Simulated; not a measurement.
**A ladder of settings on fluorite-type ScH2, an end member of the LuH2–ScH2 series (96 atoms)**

Aim: see how far forces, energy and pressure of fluorite-type ScH2, an end member of the LuH2–ScH2 series (96 atoms) move when the settings change, and what each change costs. A setting counts as converged where the r.m.s. difference of forces stays under 1 % of the r.m.s. force.

Program: an electronic-structure code. Level of theory: Kohn-Sham DFT, PBE, PAW (set soft_2), plane waves. Results are calculated unless marked as measured.

This is a report of a sequence of runs, with most program output left out.

### Step 1. Set-up

The cell holds 96 atoms: 32 Sc and 64 H. Its edges and angles: a = 9.566 Å, b = 9.566 Å, c = 9.566 Å, α = 90.0°, β = 90.0°, γ = 90.0°. It derives from LuH2 (fluorite-type), repeated 2×2×2. Fluorite-type LuH2, 2 x 2 x 2 conventional cells, 32 of 32 Lu sites given to Sc at random (x = 1.000), lattice by Vegard's rule (a = 4.783 Å); not relaxed, displaced by a Gaussian of 0.02 Å.

### Step 2. Plane-wave single point

The first run fixes the reference, at a cutoff of 420 eV.

File input.yaml:

```yaml
crystal:
  lattice:
    - [9.5664, 0.0, 0.0]
    - [0.0, 9.5664, 0.0]
    - [0.0, 0.0, 9.5664]
  atoms:
    - { symbol: Sc, position: [0.99823, 0.99807, 0.00131] }
    - { symbol: H, position: [0.1227, 0.1254, 0.12487] }
    - { symbol: H, position: [0.37341, 0.37564, 0.37387] }
    - { symbol: Sc, position: [0.99848, 0.25218, 0.24846] }
    - { symbol: H, position: [0.12523, 0.37845, 0.37295] }
    - { symbol: H, position: [0.37537, 0.12306, 0.12578] }
    - { symbol: Sc, position: [0.24603, 0.99931, 0.25031] }
    - { symbol: H, position: [0.37102, 0.12749, 0.3729] }
    - { symbol: H, position: [0.12473, 0.37665, 0.12778] }
    - { symbol: Sc, position: [0.24986, 0.25288, 0.99882] }
    - { symbol: H, position: [0.37785, 0.37483, 0.12379] }
    - { symbol: H, position: [0.12458, 0.12993, 0.37539] }
    - { symbol: Sc, position: [0.00201, 0.00069, 0.50002] }
    - { symbol: H, position: [0.12117, 0.12389, 0.62412] }
    - { symbol: H, position: [0.37562, 0.37845, 0.87799] }
    - { symbol: Sc, position: [0.9973, 0.24891, 0.74966] }
    - { symbol: H, position: [0.12742, 0.37786, 0.87609] }
    - { symbol: H, position: [0.37863, 0.1234, 0.6254] }
    - { symbol: Sc, position: [0.2533, 0.00089, 0.74668] }
    - { symbol: H, position: [0.3733, 0.12535, 0.87535] }
    - { symbol: H, position: [0.1254, 0.37926, 0.62355] }
    - { symbol: Sc, position: [0.2507, 0.25093, 0.49916] }
    - { symbol: H, position: [0.37685, 0.37357, 0.6218] }
    - { symbol: H, position: [0.12487, 0.12917, 0.87561] }
    - { symbol: Sc, position: [0.99914, 0.5013, 0.00058] }
    - { symbol: H, position: [0.12655, 0.62297, 0.12613] }
    - { symbol: H, position: [0.3732, 0.87239, 0.37728] }
    - { symbol: Sc, position: [0.0021, 0.7538, 0.25052] }
    - { symbol: H, position: [0.12284, 0.87317, 0.37578] }
    - { symbol: H, position: [0.37383, 0.62141, 0.12242] }
    - { symbol: Sc, position: [0.24914, 0.49941, 0.24862] }
    - { symbol: H, position: [0.37294, 0.62398, 0.37612] }
    - { symbol: H, position: [0.12449, 0.87357, 0.1221] }
    - { symbol: Sc, position: [0.2519, 0.75226, 0.00116] }
    - { symbol: H, position: [0.3772, 0.87752, 0.12415] }
    - { symbol: H, position: [0.12447, 0.62393, 0.3711] }
    - { symbol: Sc, position: [0.99684, 0.50115, 0.4994] }
    - { symbol: H, position: [0.12302, 0.62332, 0.62578] }
    - { symbol: H, position: [0.37508, 0.87189, 0.87138] }
    - { symbol: Sc, position: [0.99961, 0.74996, 0.74842] }
    - { symbol: H, position: [0.12211, 0.87636, 0.87438] }
    - { symbol: H, position: [0.37726, 0.62565, 0.62778] }
    - { symbol: Sc, position: [0.25256, 0.49869, 0.7514] }
    - { symbol: H, position: [0.3719, 0.62567, 0.87202] }
    - { symbol: H, position: [0.12358, 0.87679, 0.62766] }
    - { symbol: Sc, position: [0.24914, 0.74687, 0.49637] }
    - { symbol: H, position: [0.37177, 0.87466, 0.62212] }
    - { symbol: H, position: [0.12155, 0.62699, 0.87603] }
    - { symbol: Sc, position: [0.50373, 0.99946, 0.99627] }
    - { symbol: H, position: [0.62488, 0.12405, 0.1235] }
    - { symbol: H, position: [0.87375, 0.37706, 0.37209] }
    - { symbol: Sc, position: [0.49758, 0.24799, 0.25295] }
    - { symbol: H, position: [0.6268, 0.37283, 0.37252] }
    - { symbol: H, position: [0.87747, 0.12684, 0.12693] }
    - { symbol: Sc, position: [0.75001, 0.99973, 0.24855] }
    - { symbol: H, position: [0.87605, 0.12628, 0.3734] }
    - { symbol: H, position: [0.62178, 0.37367, 0.12721] }
    - { symbol: Sc, position: [0.74848, 0.25301, 0.99803] }
    - { symbol: H, position: [0.8752, 0.37436, 0.12722] }
    - { symbol: H, position: [0.62756, 0.12799, 0.37499] }
    - { symbol: Sc, position: [0.50145, 0.0013, 0.49779] }
    - { symbol: H, position: [0.62638, 0.12557, 0.62565] }
    - { symbol: H, position: [0.87783, 0.37731, 0.87441] }
    - { symbol: Sc, position: [0.50169, 0.2519, 0.74807] }
    - { symbol: H, position: [0.62654, 0.37378, 0.87092] }
    - { symbol: H, position: [0.87776, 0.12155, 0.62439] }
    - { symbol: Sc, position: [0.74972, 0.00093, 0.74928] }
    - { symbol: H, position: [0.8742, 0.12657, 0.87362] }
    - { symbol: H, position: [0.6292, 0.37416, 0.6273] }
    - { symbol: Sc, position: [0.74855, 0.25052, 0.50103] }
    - { symbol: H, position: [0.87694, 0.37353, 0.62014] }
    - { symbol: H, position: [0.62719, 0.12596, 0.87331] }
    - { symbol: Sc, position: [0.49953, 0.49847, 0.99817] }
    - { symbol: H, position: [0.62507, 0.62351, 0.12642] }
    - { symbol: H, position: [0.8751, 0.87917, 0.3754] }
    - { symbol: Sc, position: [0.49743, 0.75307, 0.24844] }
    - { symbol: H, position: [0.62089, 0.87027, 0.37342] }
    - { symbol: H, position: [0.87485, 0.62315, 0.12342] }
    [... 12 atom lines left out ...]
    - { symbol: Sc, position: [0.75242, 0.5009, 0.75001] }
    - { symbol: H, position: [0.87651, 0.6243, 0.8736] }
    - { symbol: H, position: [0.62494, 0.87128, 0.62244] }
    - { symbol: Sc, position: [0.74853, 0.74717, 0.50504] }
    - { symbol: H, position: [0.87295, 0.87516, 0.62413] }
    - { symbol: H, position: [0.62555, 0.62515, 0.87552] }
kpoints:
  mp_grid: { grid: [2, 2, 2] }
hamiltonian:
  xc: pbe
scf:
  occupations: { method: gaussian, width: 0.05 }
output:
  forces: true
  stress: true
  populations: intrinsic
  dos:
    method: { smearing: { sigma: 0.1 } }
    de: 0.1
    projected: { site_lists: { H: [H], Sc: [Sc] } }
  eigenvalues: true
  write_density: true
  write_potential: true
  volumetric_format: npy
  elf: true
```

Started as:

```bash
$ dft run input.yaml --threads 4 --pin off --max-ram 8192MiB --backend cpu --events-out ev --progress --plain --runs-dir out
```

The job ended after 2.6 min (4 threads of Arm Neoverse N1, shared host; peak memory 5.6 GiB).

Read from the output:

| Item | Value |
| --- | --- |
| free energy | -69426.6261 eV |
| free energy per atom | -723.1940 eV/atom |
| SCF cycles | 6 |
| pressure | -0.5238 GPa |
| r.m.s. force component | 0.1358 eV/Å |
| longest force | 0.7134 eV/Å |
| Fermi energy | 9.084 eV |
| levels partly filled by over 2 per cent | 24 |

The r.m.s. force component of 0.14 eV/Å and the pressure of -0.52 GPa set the scale for the differences below.

### Step 3. Γ point alone

Γ alone is the cheapest sampling; it is sound only if the cell is large enough.

input.yaml, the sections that differ from step 2:

```yaml
kpoints:
  mp_grid: { grid: [1, 1, 1] }
output:
  forces: true
  stress: true
  populations: true
  dos:
    method: { smearing: { sigma: 0.08 } }
    de: 0.1
    projected: { site_lists: { H: [H], Sc: [Sc] } }
  eigenvalues: true
# crystal, hamiltonian, scf: as in step 2
```

It took 15 s on 4 threads; peak memory 1.1 GiB; 57 s of CPU time.

Forces differ from the reference by 73 meV/Å r.m.s., 53 % of their size, far over a tolerance of 1 %; the energy by +50 meV/atom and the pressure by +1.3 GPa. The setting is coarser than the default on purpose.

### Step 4. Own harder PAW set (800 eV)

Another set of potentials is tried, to see how much of the result hangs on them. Both sets freeze the same number of core electrons. Besides, the cutoff goes from 420 to 800 eV.

This step: Kohn-Sham DFT, PBE, PAW (dft set), plane waves.

input.yaml, the sections that differ from step 3:

```yaml
kpoints:
  mp_grid: { grid: [2, 2, 2] }
hamiltonian:
  xc: pbe
  pseudopotentials: { kind: paw, source: dft }
output:
  forces: true
  stress: true
  populations: intrinsic
  dos:
    method: { smearing: { sigma: 0.1 } }
    de: 0.1
    projected: { site_lists: { H: [H], Sc: [Sc] } }
  eigenvalues: true
# crystal, scf: as in step 3
```

Elapsed: 7.6 min, on 4 threads; peak memory 5.9 GiB; 29 min of CPU time.

The program notes that it cut back its work space to fit the memory limit.

Keys that differ from the reference: hamiltonian.pseudopotentials.kind = "paw" and hamiltonian.pseudopotentials.source = "dft".

Forces differ from the reference by 0.14 meV/Å r.m.s., 0.10 % of their size. It took 7.6 min and 10 cycles; the reference's time can't be set against it, since the two runs asked for unlike analyses.

### Step 5. Accuracy high

The program's preset is set to high. The cutoff stays at 420 eV, so this doesn't test the plane-wave basis.

This step: Kohn-Sham DFT, PBE, PAW (set soft_2), plane waves.

input.yaml, the sections that differ from step 4:

```yaml
hamiltonian:
  xc: pbe
output:
  forces: true
  stress: true
  populations: intrinsic
  dos:
    method: { smearing: { sigma: 0.08 } }
    de: 0.1
    projected: { site_lists: { H: [H], Sc: [Sc] } }
  eigenvalues: true
accuracy: high
# crystal, kpoints, scf: as in step 4
```

It took 2.6 min on 4 threads; peak memory 5.7 GiB.

Forces differ from the reference by 0.019 meV/Å r.m.s., 0.014 % of their size, well within a tolerance of 1 %.

### Step 6. Functional revPBE

This functional strengthens the gradient correction of exchange, which tends to weaken binding against PBE.

This step: Kohn-Sham DFT, revPBE, PAW (set soft_2), plane waves.

input.yaml, the sections that differ from step 5:

```yaml
hamiltonian:
  xc: revpbe
output:
  forces: true
  stress: true
  populations: true
  dos:
    method: { smearing: { sigma: 0.1 } }
    de: 0.1
    projected: { site_lists: { H: [H], Sc: [Sc] } }
  eigenvalues: true
# crystal, kpoints, scf: as in step 5
# accuracy: removed
```

Elapsed: 2.5 min, on 4 threads; peak memory 5.6 GiB; 9.7 min of CPU time.

Forces differ from the reference by 0.91 meV/Å r.m.s., 0.67 % of their size; the pressure by +1.8 GPa.

### Step 7. Cutoff 250 eV

The basis is cut, and this run measures the price in accuracy. It goes from 420 to 250 eV.

This step: Kohn-Sham DFT, PBE, PAW (set soft_2), plane waves.

input.yaml, the sections that differ from step 6:

```yaml
hamiltonian:
  xc: pbe
output:
  forces: true
  stress: true
  populations: intrinsic
  dos:
    method: { smearing: { sigma: 0.15 } }
    de: 0.1
    projected: { site_lists: { H: [H], Sc: [Sc] } }
  eigenvalues: true
basis:
  ecutwfc: "250 eV"
# crystal, kpoints, scf: as in step 6
```

Run time: 76 s. Hardware: 4 threads; peak memory 3 GiB; 5 min of CPU time.

The program notes that the cutoff lies under the one recommended for these potentials.

Forces differ from the reference by 6.5 meV/Å r.m.s., 4.8 % of their size, over a tolerance of 1 %; the energy by +150 meV/atom and the pressure by +0.62 GPa. The setting is coarser than the default on purpose.

### Step 8. Functional PBEsol

PBEsol restores the gradient expansion of exchange for slowly varying densities and usually gives shorter bonds in solids than PBE.

This step: Kohn-Sham DFT, PBEsol, PAW (set soft_2), plane waves.

input.yaml, the sections that differ from step 7:

```yaml
hamiltonian:
  xc: pbesol
output:
  forces: true
  stress: true
  populations: true
  dos:
    method: { smearing: { sigma: 0.08 } }
    de: 0.1
    projected: { site_lists: { H: [H], Sc: [Sc] } }
  eigenvalues: true
# crystal, kpoints, scf: as in step 7
# basis: removed
```

The job ended after 2.4 min (4 threads; peak memory 5.6 GiB).

Forces differ from the reference by 2.0 meV/Å r.m.s., 1.4 % of their size; the pressure by -3.0 GPa.

### Step 9. Other settings

Changed here: hamiltonian.hubbard.double_counting = "amf", hamiltonian.hubbard.sites = [{"species": "Sc", "l": "d", "u_eff": 1.0}] and kpoints.mp_grid.shift = [0.5, 0.5, 0.5].

This step: Kohn-Sham DFT, PBE+U, PAW (set soft_2), plane waves.

input.yaml, the sections that differ from step 8:

```yaml
kpoints:
  mp_grid: { grid: [2, 2, 2], shift: [0.5, 0.5, 0.5] }
hamiltonian:
  xc: pbe
  hubbard: { sites: [{ species: Sc, l: d, u_eff: 1.0 }], double_counting: amf }
output:
  forces: true
  stress: true
  populations: intrinsic
  dos:
    method: { smearing: { sigma: 0.15 } }
    de: 0.1
    projected: { site_lists: { H: [H], Sc: [Sc] } }
  eigenvalues: true
# crystal, scf: as in step 8
```

Run time: 3.2 min. Hardware: 4 threads; peak memory 5 GiB.

Notices of the run: filled band counts differ across k points.

Forces differ from the reference by 43 meV/Å r.m.s., 31 % of their size; the pressure by +0.48 GPa. The model changes along with numerical settings, so these numbers mix the two.

### Step 10. The ladder side by side

Differences are against the plane-wave reference (Kohn-Sham DFT, PBE, PAW (set soft_2), plane waves), whose r.m.s. force component is 0.136 eV/Å. Energies are set beside the reference only for runs with its functional, potentials and electron count. The program adds a Pulay correction for the finite basis to its stress, so pressure follows the cutoff otherwise than in a code without one. Times are for 4 threads of Arm Neoverse N1, shared host. The reference's time includes ELF and grids, which some other runs skip.

```tsv
run	Δ force, r.m.s. (meV/Å)	share of r.m.s. force (%)	Δ energy (meV/atom)	Δ pressure (GPa)	cycles	time	host memory (GiB)
reference	-	-	-	-	6	2.6 min	5.6
Γ point alone	72.5	53.4	49.6	1.28	7	15 s	1.1
own harder PAW set (800 eV)	0.137	0.101	-	0.007	10	7.6 min	5.9
accuracy high	0.019	0.0141	0	0	8	2.6 min	5.7
functional revPBE	0.909	0.670	-	1.78	7	2.5 min	5.6
cutoff 250 eV	6.49	4.78	150	0.62	7	76 s	3.0
functional PBEsol	1.96	1.44	-	-3.02	7	2.4 min	5.6
hamiltonian.hubbard.double_counting = "amf", hamiltonian.hubbard.sites = [{"species": "Sc", "l": "d", "u_eff": 1.0}] and kpoints.mp_grid.shift = [0.5, 0.5, 0.5]	42.8	31.5	-	0.482	11	3.2 min	5
```

### Step 11. The reference in detail

With the settings judged, the reference run is read for its physics.

Length of the force by element:

```tsv
element	coordination	atoms	mean length of the force (eV/Å)	spread	least	most
H	all	64	0.152	0.058	0.0723	0.368
Sc	all	32	0.310	0.131	0.0805	0.713
```

Intrinsic-atomic-orbital charges by element:

```tsv
element	coordination	atoms	mean charge (e)	spread	least	most
H	all	64	-0.271	0.0022	-0.276	-0.266
Sc	all	32	0.542	0.0043	0.533	0.549
```

Density of states as counts of states in windows of 0.5 eV (from the Fermi level), total and the larger projections:

```tsv
from (eV)	to (eV)	total	Sc d	H s	Sc s
-10	-9	0.0	0.0	0.0	0.0
-9	-8.5	0.3	0.0	0.1	0.2
-8.5	-8	2.8	0.0	1.3	1.4
-8	-7.5	3.5	0.1	1.7	1.7
-7.5	-7	1.9	0.0	1.1	0.8
-7	-6.5	11.5	0.9	6.5	3.8
-6.5	-6	6.9	1.5	3.9	1.4
-6	-5.5	5.0	1.1	3.0	0.9
-5.5	-5	23.0	5.6	14.4	2.4
-5	-4.5	14.7	5.4	8.9	0.1
-4.5	-4	36.3	10.9	24.3	0.1
-4	-3.5	11.4	4.7	6.5	0.1
-3.5	-3	3.8	1.8	2.0	0.0
-3	-2.5	2.0	0.9	1.1	0.0
-2.5	-2	2.9	1.3	1.6	0.0
-2	-1.5	2.2	1.3	0.8	0.1
-1.5	-1	4.9	4.4	0.0	0.3
-1	-0.5	9.1	8.2	0.3	0.2
-0.5	0	17.4	15.9	0.3	0.3
0	0.5	5.0	4.4	0.2	0.1
0.5	1	18.3	17.3	0.1	0.2
1	1.5	25.3	24.9	0.1	0.0
1.5	2	21.5	20.8	0.1	0.2
```

The stored curve holds about 160 of the 416 electrons; the rest, give or take the few that broadening carries across the Fermi level, lie in deeper levels below its range.

The levels nearest the highest filled one (over half full), pooled over k-points and spins:

```tsv
level less the highest filled one (eV)	occupation
-0.012	1.34
-0.0095	1.29
-0.0075	1.24
-0.0054	1.20
-0.0039	1.17
0	1.08
0.0074	0.912
0.0103	0.848
0.0125	0.798
0.164	0
0.269	0
0.279	0
```

[end of part 1 of 2]

[Logs are printed without paths, hosts, clocks, repeated set-up lines and the standing remarks that a program may print on its own settings, such as how far it seeks lower states.]

[Hosts, paths, dates, database ids (printed as entryN), source tags and the programs' standing remarks are cut or masked in the printed files.]
